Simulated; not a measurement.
# Collinear magnetic orders of MnSb, part 2 of 2

Does MnSb prefer parallel or opposed moments?

Plane-wave spin-polarised DFT; first run at PBE; each input names its own settings.

So far, largest site moment (μB): step 2 (order 1, typed as ferro ++) 3.44; step 3 (start 2: antiferro +−) 3.37; step 4 (order 3, typed as antiferro q=(0,1/2,0) +−−+) 3.41; step 5 (start 4: antiferro q=(0,1/2,1/2) +−+−) 3.34.

The database entry behind the starting cell differs from later determinations by our own check (a about 0.5 % long), so it need not match the best structure at ambient conditions.

## 6. Order 5, typed as antiferro q=(0,1/2,0) +−+−

Level of this step: PBE; plane-wave spin-polarised DFT, collinear, PAW, self-consistent single point; PAW set soft_1.

A self-consistent run from these starting moments shows which magnetic state they lead to.

This order needs a doubled cell of 8 atoms.

Input file input.yaml:

```yaml
crystal:
  lattice:
    - [4.15, 0.0, 0.0]
    - [-4.15, 7.1880108514, 0.0]
    - [0.0, 0.0, 5.78]
  atoms:
    - { symbol: Mn, position: [0.0, 0.0, 0.0], spin: 3.5 }
    - { symbol: Mn, position: [0.0, 0.5, 0.0], spin: -3.5 }
    - { symbol: Mn, position: [0.0, 0.0, 0.5], spin: 3.5 }
    - { symbol: Mn, position: [0.0, 0.5, 0.5], spin: -3.5 }
    - { symbol: Sb, position: [0.3333333333, 0.3333333334, 0.25] }
    - { symbol: Sb, position: [0.3333333333, 0.8333333333, 0.25] }
    - { symbol: Sb, position: [0.6666666667, 0.1666666666, 0.75] }
    - { symbol: Sb, position: [0.6666666667, 0.6666666666, 0.75] }
magnetization:
  spin_polarized: true
kpoints:
  mp_grid: { grid: [8, 4, 8] }
hamiltonian:
  xc: pbe
  pseudopotentials: { kind: paw, paw: { folder: soft_1 } }
scf:
  occupations: { method: fermi_dirac, width: 0.05 }
  lower_state_search: "off"
checkpoint:
  write: ground.run
  compress: false
  write_wavefunctions: false
  write_every: 100000
```

On the command line:

```console
> dft run input.yaml --threads 4 --pin off --max-ram 8192MiB --backend cpu --events-out ev --progress --plain --runs-dir out
```

Numbers of over 12 decimals in the logs are rounded to 6 here.

The program printed:

```text
[...]
Crystal: 8 atoms, lattice volume = 172.419 Å³
Basis set: ecut = 420 eV, 3343 PW (Γ)
Bands: 81, of which v1, the nominal top of the filled ones, is band 60 counted from 1 (59 counted from 0)
Symmetry: 8 space group operations
[...]
k-points: 65 of 256
[...]
Starting moments: Σ|m| = 14 μB on 4 of 8 sites
[...]
Per-site moments (μB) at R_I (Å): [(3.251441, 1.154179), (-3.251443, 1.154179), (3.251441, 1.154179), (-3.251443, 1.154179), (0.032957, 1.154179), (-0.032956, 1.154179), (-0.032956, 1.154179), (0.032957, 1.154179)]
Free energy (F): -41533.268566 eV
[...]
Internal energy: -41533.225187 eV  (E = F + TS)
E sigma→0 (E₀):  -41533.246877 eV
Entropy (-TS):   -0.043379 eV (-5.422 meV/atom)
Fermi energy:    12.040918 eV
[...]
[key lines of the parts left out:]
SCF converged after 14 iterations
Magnetization: -0.0000 μB (60.0000 up, 60.0000 down)
```

It took 42 s on 4 threads of Arm Neoverse V1, shared host; peak memory 1.4 GiB.

The run ends antiferromagnetic, with moments up to 3.25 μB, 44.8 meV an atom above the first run in free energy.

## 7. Order 6, typed as antiferro q=(0,0,1/2) +−+−

This order needs a doubled cell of 8 atoms.

This run holds the same structure in another cell (b 8.300 → 4.150 Å, c 5.780 → 11.560 Å).

input.yaml, the sections that differ from step 6:

```yaml
crystal:
  lattice:
    - [4.15, 0.0, 0.0]
    - [-2.075, 3.5940054257, 0.0]
    - [0.0, 0.0, 11.56]
  atoms:
    - { symbol: Mn, position: [0.0, 0.0, 0.0], spin: 3.5 }
    - { symbol: Mn, position: [0.0, 0.0, 0.5], spin: -3.5 }
    - { symbol: Mn, position: [0.0, 0.0, 0.25], spin: 3.5 }
    - { symbol: Mn, position: [0.0, 0.0, 0.75], spin: -3.5 }
    - { symbol: Sb, position: [0.3333333333, 0.6666666667, 0.125] }
    - { symbol: Sb, position: [0.3333333333, 0.6666666667, 0.625] }
    - { symbol: Sb, position: [0.6666666667, 0.3333333333, 0.375] }
    - { symbol: Sb, position: [0.6666666667, 0.3333333333, 0.875] }
kpoints:
  mp_grid: { grid: [8, 8, 4] }
# magnetization, hamiltonian, scf, checkpoint: as in step 6
```

The program printed:

```text
[...]
Crystal: 8 atoms, lattice volume = 172.419 Å³
Basis set: ecut = 420 eV, 3345 PW (Γ)
Bands: 81, of which v1, the nominal top of the filled ones, is band 60 counted from 1 (59 counted from 0)
Symmetry: 12 space group operations
[...]
k-points: 30 of 256 (time reversal used)
[...]
Starting moments: Σ|m| = 14 μB on 4 of 8 sites
[...]
Per-site moments (μB) at R_I (Å): [(3.380708, 1.154179), (-3.380708, 1.154179), (3.380708, 1.154179), (-3.380708, 1.154179), (-0.122034, 1.154179), (0.122034, 1.154179), (1.700095230537112e-16, 1.154179), (-3.7034378183991445e-17, 1.154179)]
Free energy (F): -41533.434610 eV
[...]
Internal energy: -41533.383299 eV  (E = F + TS)
E sigma→0 (E₀):  -41533.408955 eV
Entropy (-TS):   -0.051311 eV (-6.414 meV/atom)
Fermi energy:    12.206002 eV
[...]
[key lines of the parts left out:]
SCF converged after 11 iterations
Magnetization: 0.0000 μB (60.0000 up, 60.0000 down)
```

Run time: 12 s. Hardware: 4 threads; peak memory 0.84 GiB; 48 s of CPU time.

The run ends antiferromagnetic, with moments up to 3.38 μB, 24.0 meV an atom above the first run in free energy.

## 8. Energies of the orders

Lowest of the starts tried; no proof of the ground state. Ranking, by row:

```
                 typed order        final state  order kept  energy over the lowest (meV an atom)  energy (meV a magnetic atom)  largest moment (μB)  net moment (μB a cell)  atoms
                    ferro ++      ferromagnetic         yes                                     0                             0                3.436                   6.708      4
  antiferro q=(0,0,1/2) +-+-  antiferromagnetic         yes                                 24.02                         48.03                3.381                       0      8
  antiferro q=(0,1/2,0) +-+-  antiferromagnetic         yes                                 44.77                         89.55                3.251                       0      8
  antiferro q=(0,1/2,0) +--+  antiferromagnetic         yes                                 47.34                         94.68                3.413                       0      8
antiferro q=(0,1/2,1/2) +-+-  antiferromagnetic         yes                                 55.36                         110.7                3.342                       0      8
                antiferro +-  antiferromagnetic         yes                                 55.53                         111.1                3.373                       0      4
```

## 9. Do the couplings give these energies?

Couplings from a run on the lowest state (constrained moments), for some of the shells:

```
 pair  distance (Å)  mean J (meV)  range within the shell (meV)
Mn–Mn          2.89          19.2                             0
Mn–Mn          4.15          6.16                             0
Mn–Mn          5.06         0.125                             0
Mn–Mn          5.78         -5.87                             0
Mn–Mn          7.12         0.345                             0
Mn–Mn          7.19        -0.877                             0
Mn–Mn          7.75          1.69                             0
Mn–Mn          8.30         0.328                             0
```

With E = −Σ J e·e over ordered pairs, summed pair by pair out to 11.35 Å, the orders cost (meV a magnetic atom):

```
                 typed order  self-consistent  from the couplings
                    ferro ++              0.0                 0.0
  antiferro q=(0,0,1/2) +-+-             48.0                72.8
  antiferro q=(0,1/2,0) +-+-             89.5               100.2
  antiferro q=(0,1/2,0) +--+             94.7               146.0
antiferro q=(0,1/2,1/2) +-+-            110.7                90.4
                antiferro +-            111.1               108.2
```

## 10. Results

```json
{
  "lowest state found": "ferromagnetic (typed ferro ++)",
  "largest site moment in that state": "3.44 μB",
  "net moment a cell in that state": "6.71 μB",
  "next state": "antiferromagnetic, 48.0 meV a magnetic atom higher"
}
```

What this shows: Of the runs that finished, the ferromagnetic state from the start «ferro ++» lies lowest, with moments up to 3.44 μB, 48 meV a magnetic atom below the next, an antiferromagnetic state. The moments on Mn change by no more than 6 % between the orders, so they keep their size. The couplings rank the orders otherwise than the self-consistent runs; why was not tested.

**Limits.** Only free energies at a smearing of 0.05 eV are compared; with states at the Fermi level the differences shift at zero width. Only the starts of this study were tried, which is no proof of the ground state: further patterns and wavevectors are not in the ranking. The cell is a database entry; whether it is the phase that this substance takes at low temperature was not checked, so the results belong to this structure alone. The program's own search for lower states was off in the run that this rests on.

[Logs and program files are shortened in this print: banners, set-up blocks, solver, clock and traceback lines can be left out without a mark of their own.]

[Logs are printed without paths, hosts, clocks, repeated set-up lines and the standing remarks that a program may print on its own settings, such as how far it seeks lower states.]

[Hosts, paths, dates, database ids (printed as entryN), source tags and the programs' standing remarks are cut or masked in the printed files.]

[Where a cell is said to come from a database of computed structures, the database is the Materials Project.]
